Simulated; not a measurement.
# As_Al in Al2O3 (R-3c), charge +2, part 2 of 2

One charge state (+2) of a substitutional impurity in Al2O3 (R-3c), run in a cell of 80 host atoms with 1 Al taken out and 1 As put in.

Plane-wave PAW DFT, PBEsol; relaxation and single points of a defect supercell at fixed charge in a uniform background.

So far: Starting point; Geometry, PBEsol.

**3. Single point**

Level of this step: plane-wave PAW DFT, PBEsol; single point of a charged defect supercell on the structure relaxed with PBEsol; PAW set soft_1.

Defect states can disperse in a cell of this size, so the energy is taken again at a 2×2×2 shifted mesh, on the relaxed structure. This run also reports how far each state near the gap is spread.

The sampling is now a 2×2×2 shifted mesh.

File qp2.point/input.yaml:

```yaml
crystal:
  checkpoint: "../qp2.relax.run"
  host: checkpoint
total_charge: 2
basis:
  ecutwfc: 420
  xc_grid: 2
hamiltonian:
  xc: pbesol
  pseudopotentials: { kind: paw, paw: { folder: soft_1 }, xc_functional: pbe }
kpoints:
  mp_grid: { grid: [2, 2, 2], shift: [0.5, 0.5, 0.5] }
scf:
  occupations: { method: fermi_dirac, width: 0.01 }
  max_iter: 100
output:
  forces: true
  eigenvalues: true
  charged_corrections:
    epsilon: [3.29, 3.29, 3.26]
    static_epsilon: [9.66, 9.66, 11.75]
    defect_position: [0.426023, 0.426023, 0.426023]
  eigenstates: { localisation: true }
  populations: true
  band_densities: [{ bands: [v1, v1] }, { bands: [c1, c1] }]
  write_density: true
  write_potential: true
  volumetric_format: npy
checkpoint:
  read: "../qp2.relax.run"
  write: "../qp2.point.run"
  compress: false
  write_wavefunctions: false
  write_every: 100000
```

Command:

```bash
$ dft run input.yaml --threads 4 --pin off --max-ram 7536MiB --backend cpu --events-out ev --progress --plain --runs-dir out
```

Numbers of over 12 decimals in the logs are rounded to 6 here.

Log:

```text
[...]
Warning: the atoms were moved onto the symmetric positions of the space group found under crystal.symmetry.tolerance 1.0e-5 (fractional; [...]
Warning: checkpoint.read: the run can stay near the saved state's solution: 68 site(s) moved relative to the saved geometry (max |Δs| = 5.364e-6 fractional); [...]
crystal.checkpoint: the structure is that of <dir>, a `relax` run, at its step 7: its result, under pbesol at a charge of 2 e; 80 atoms read, 0 with a starting moment; crystal.structure_sha256 for this input is
[...]
Crystal: 80 atoms, lattice volume = 684.717 Å³
Basis set: ecut = 420 eV, 13355 PW (Γ), exchange–correlation on 144×144×144 points (8 copies of the dense FFT grid, shifted against one another)
Bands: 277, of which v1, the nominal top of the filled ones, is band 197 counted from 1 (196 counted from 0)
Symmetry: 3 space group operations
[...]
k-points: 2 of 8 (time reversal used)
[...]
SCF iter   6: F=-48133.563437 eV  HF=-48133.563437 eV  |F-HF|=2.23e-9  |Δ(HF+E_count)|=   6.57e-8  Δρ=1.02e-6  dr2=9.25e-9  ethr=1.79e-11  ⟨swp⟩=11.5  Hψ=3622  notcnv=0
SCF 1 converged in 6 iterations: F = -48133.563437 eV  dr2 = 9.25e-9
[...]
SCF converged after 6 iterations
Free energy (F): -48133.563437 eV
[...]
Internal energy: -48133.563437 eV  (E = F + TS)
E sigma→0 (E₀):  -48133.563437 eV
Fermi energy:    9.620636 eV
[...]
--- Forces (eV/Å), atoms counted from 1 ---
  atom   1  Al     0.00000000     0.00000000     0.00899475
  atom   2  As     0.00000000    -0.00000000    -0.00514447
  [... 15 atoms left out ...]
  atom  18  O      0.00617694    -0.00971953    -0.00750170
  [... 1 atom left out ...]
  atom  20  O     -0.03788260    -0.02735017     0.00203044
  [... 4 atoms left out ...]
  atom  25  O     -0.01150583    -0.00048963    -0.00750170
  atom  26  O     -0.00474464     0.04648238     0.00203044
  [... 20 atoms left out ...]
  atom  47  O      0.00532888     0.01020915    -0.00750170
  [... 1 atom left out ...]
  atom  49  O      0.04262724    -0.01913221     0.00203044
  [... 3 atoms left out ...]
  atom  53  Al    -0.00867686     0.00200655     0.00163740
  [... 9 atoms left out ...]
  atom  63  Al     0.00260070    -0.00851766     0.00163740
  [... 17 atoms left out ...]
  max |Σ_I F_I| component: 2.07e-5 eV/Å
[...]
F Makov-Payne    = n/a  (the rows are of the electrons' constant alone; dft place-levels tells what screens the charge)
[...]
--- Band table (eV) ---
[...]
--- Löwdin populations: 80 sites ---
  site symbol       q [e]
     0     Al      1.7258
     1     As     13.1058
  [... 15 atoms left out ...]
    17      O      6.6880
  [... 1 atom left out ...]
    19      O      6.6686
  [... 4 atoms left out ...]
    24      O      6.6880
    25      O      6.6686
  [... 20 atoms left out ...]
    46      O      6.6880
  [... 1 atom left out ...]
    48      O      6.6686
  [... 3 atoms left out ...]
    52     Al      1.7392
  [... 9 atoms left out ...]
    62     Al      1.7392
  [... 17 atoms left out ...]
  spilling = 0.007619 (of n_electrons = 394.000000)
--- Band densities, each state counted as filled ---
  window                                       electrons  max residual (eV)  cut levels
  bands: [v1, v1]                               2.000000             3.2e-9           0
  bands: [c1, c1]                               2.000000             2.7e-4           0
```

The job ended after 34 s (4 threads of Arm Neoverse V1, shared host; peak memory 2.1 GiB).

The column dr2 measures how far the density is from self-consistency, as an energy; F and HF (Harris–Foulkes) agree once it is small.

Under PBEsol at a 2×2×2 shifted mesh the largest force component on this structure is 0.05 eV/Å.

States next to the filling edge at the first k-point, on the run's own zero (eigenstates.tsv). The participation number counts the atoms that a state is spread over, of 80; bands count from 0.

| spin | band | energy (eV) | occupation | participation | largest share on | share |
| --- | --- | --- | --- | --- | --- | --- |
| both | 191 | 7.431 | 2.00 | 28.3 | O36 | 0.08 |
| both | 192 | 7.447 | 2.00 | 22.0 | O19 | 0.09 |
| both | 193 | 7.463 | 2.00 | 39.0 | O36 | 0.04 |
| both | 194 | 7.505 | 2.00 | 26.4 | O19 | 0.07 |
| both | 195 | 7.627 | 2.00 | 41.3 | O36 | 0.04 |
| both | 196 | 7.640 | 2.00 | 42.9 | O37 | 0.03 |
| both | 197 | 11.598 | 0.00 | 7.6 | As2 | 0.28 |
| both | 198 | 14.194 | 0.00 | 78.2 | As2 | 0.02 |
| both | 199 | 15.319 | 0.00 | 34.3 | As2 | 0.12 |
| both | 200 | 15.883 | 0.00 | 13.9 | As2 | 0.22 |
| both | 201 | 15.889 | 0.00 | 34.8 | As2 | 0.13 |

Under PBEsol at the first k-point of a 2×2×2 shifted mesh, the highest filled state is spread over 43 of 80 atoms, and the lowest empty one, 3.96 eV above it, is spread over 8 of 80 atoms.

Valence electrons by atom (Löwdin), nearest atoms first, with the excess over far atoms of the same element, which can also hold differences between inequivalent host sites (the log counts sites from 0):

| atom | distance from the centre (Å) | electrons | excess |
| --- | --- | --- | --- |
| As2 | 0.06 | 13.106 | - |
| O49 | 1.78 | 6.669 | -0.097 |
| O20 | 1.79 | 6.669 | -0.097 |
| O26 | 1.79 | 6.669 | -0.097 |
| O18 | 1.94 | 6.688 | -0.078 |
| O47 | 1.94 | 6.688 | -0.078 |
| O25 | 1.94 | 6.688 | -0.078 |
| Al1 | 2.78 | 1.726 | -0.004 |

Smooth density of the highest filled band in the ac plane at fractional y = 0.426, through the centre, with atoms of As and O and Al within 0.45 Å of it.

Ten steps, logarithmic in the rise over the least value, from '0' (0.000 Å⁻³) to '9' (0.060 Å⁻³), each cell a mean:
```
11101332110000122102332100000
12211345321000122201455310000
01110135532000011210255531000
00010013431001000000024431011
21000001110122210000012210123
43100000000245411001221100355
63310011100146632102454310367
86420024430024665311478752147
66421014653101355420368985214
23321001344200122210025786411
01110000012100000000001255420
00000000000000000000100012210
11100011000000000001221000000
11100012100000000001344210000
00110002210000000000245420000
10000000110000000000123321122
31000000000011000000011210234
42100110000023200000111000245
62100233210014421001233200246
76410246642002443101357630136
56530136885200122100147863013
23321013566410000000014664100
00110000124310000000000232100
10001110001110110001110001000
```
Columns run along a (10.3 Å), rows up along c (10.3 Å). Atoms in or near the plane, at fractional coordinates: As at (0.42, 0.42), O at (0.03, 0.22), O at (0.28, 0.12), Al at (0.43, 0.92), O at (0.03, 0.72), O at (0.28, 0.62), Al at (0.92, 0.43), O at (0.52, 0.22), O at (0.78, 0.13), Al at (0.93, 0.93), O at (0.53, 0.72), O at (0.78, 0.63).

Smooth density of the lowest empty band in the ac plane at fractional y = 0.426, through the centre, with atoms of As and O and Al within 0.45 Å of it.

Ten even steps from '_' (-0.25 Å⁻³) to '@' (0.27 Å⁻³), each cell a mean:
```
==========================================================
==========================================================
==========================================================
==========================================================
==========++++++==========================================
==========++++++++========================================
==========++++++++========================================
============++++++========================================
==============++**##++====================================
==============++**@@##++==================================
==================++++++==================================
================++********++==============================
================++**@@####%%**============================
==============++==++%%++__++%%++==========================
================++==**%%****%%**++========================
======================++##%%%%##++========================
========================++++++++++========================
========================++++**++==========================
==========================++****++========================
============================++++++========================
============================++++++========================
==============================++++++======================
==========================================================
==========================================================
```
Columns run along a (10.3 Å), rows up along c (10.3 Å). Atoms in or near the plane, at fractional coordinates: As at (0.42, 0.42), O at (0.03, 0.22), O at (0.28, 0.12), Al at (0.43, 0.92), O at (0.03, 0.72), O at (0.28, 0.62), Al at (0.92, 0.43), O at (0.52, 0.22), O at (0.78, 0.13), Al at (0.93, 0.93), O at (0.53, 0.72), O at (0.78, 0.63).

Valence density in the ac plane at fractional y = 0.426, through the centre, with atoms of As and O and Al within 0.45 Å of it. It is the smooth field of the valence electrons, not physical close to the nuclei.

Values in e/Å³, 13 rows by 16 columns, each cell a mean:
```
 0  0  0  0  0  0  0  0  0  0  0  0  0  0  0  0
 0  0  0  0  1  0  0  0  0  0  0  0  1  0  0  0
 0  0  0  0  0  0  0  1  0  0  0  0  0  0  0  1
 3  1  0  0  1  0  0  2  3  1  0  1  1  0  0  2
 2  1  0  1  4  3  0  0  1  1  0  1  3  2  0  0
 0  0  0  0  1  2  1  0  0  0  0  0  1  1  0  0
 0  0  0  0  0  1  5  1  0  0  0  0  0  0  0  0
 0  0  0  0  1  1 17 15  1  0  0  0  1  0  0  0
 0  0  0  0  0  0  1  2  1  0  0  0  0  0  0  0
 1  0  0  0  0  0  0  2  1  0  0  0  0  0  0  1
 3  1  0  1  2  1  0  1  3  1  0  1  2  1  0  1
 0  1  0  0  2  2  0  0  0  0  0  0  2  2  0  0
 0  0  0  0  0  0  0  0  0  0  0  0  0  0  0  0
```
Columns run along a (10.3 Å), rows up along c (10.3 Å). Atoms in or near the plane, at fractional coordinates: As at (0.42, 0.42), O at (0.03, 0.22), O at (0.28, 0.12), Al at (0.43, 0.92), O at (0.03, 0.72), O at (0.28, 0.62), Al at (0.92, 0.43), O at (0.52, 0.22), O at (0.78, 0.13), Al at (0.93, 0.93), O at (0.53, 0.72), O at (0.78, 0.63).

From the caveats of place-levels on the PBEsol run of this state at a 2×2×2 shifted mesh, each cut to its opening words:

- charge +2: it parts from the run that its charge is read beside by 2 carriers, of which the mean alone is read, by its potential at epsilon [3.29, 3.29, 3.26], taken for [...]
- charge +2: its displacements don't fall off away from the defect: farther atoms stand 0.013 Å off the host's places

**4. Results**

* charge: +2
* total moment: none, the run has no spin polarisation
* energy gained in the first finished relaxation of this state as set up: 3.31 eV, from the randomly displaced start
* largest displacement from the ideal sites: 0.13 Å
* neighbours of As2: O 1.81, O 1.81, O 1.81, O 1.90, O 1.90, O 1.90 Å
* correction by place-levels, image charge and alignment (PBEsol): 1.24 eV
* move of As2 off its site: 0.06 Å
* highest filled state at the first k-point: spread over 43 of 80 atoms
* lowest empty state at the first k-point: 3.96 eV above it, spread over 8 of 80 atoms

**Reading.** At charge +2 the cell relaxes by 3.31 eV from its start (a figure that depends in part on that start) in its first finished relaxation; after the last one (PBEsol) atoms stand up to 0.13 Å from the ideal sites; at the first k-point the highest filled state is spread over 43 of 80 atoms and the lowest empty one lies 3.96 eV above it. place-levels (PBEsol) holds charge +2 at 0 μB, and puts (+2/+1) at 2.47 eV (no change of the lowest state) above the valence top, with a gap of 6.04 eV. The energy fell by 3.315 eV from the randomly displaced start; against the sites as typed, Al1 ends farthest off, by 0.13 Å, once the mean shift is taken out. Against a neutral run at the same places, place-levels reads the difference in charge as narrow (1.35 Å where it is widest against the cell, wide from 1.36 Å); the carrier so read can be that of either run. Limits: PBEsol makes the gap too small and tends to spread out bound carriers.

[Logs are printed without paths, hosts, clocks, repeated set-up lines and the standing remarks that a program may print on its own settings, such as how far it seeks lower states.]

[Hosts, paths, dates, database ids (printed as entryN), source tags and the programs' standing remarks are cut or masked in the printed files.]

[A defect's name tells the site on which it was built; relaxed atoms can leave that site.]

[For some hosts the program warned that the k-mesh of the response run may be too coarse for force constants and the static dielectric constant; such warnings are not shown here.]
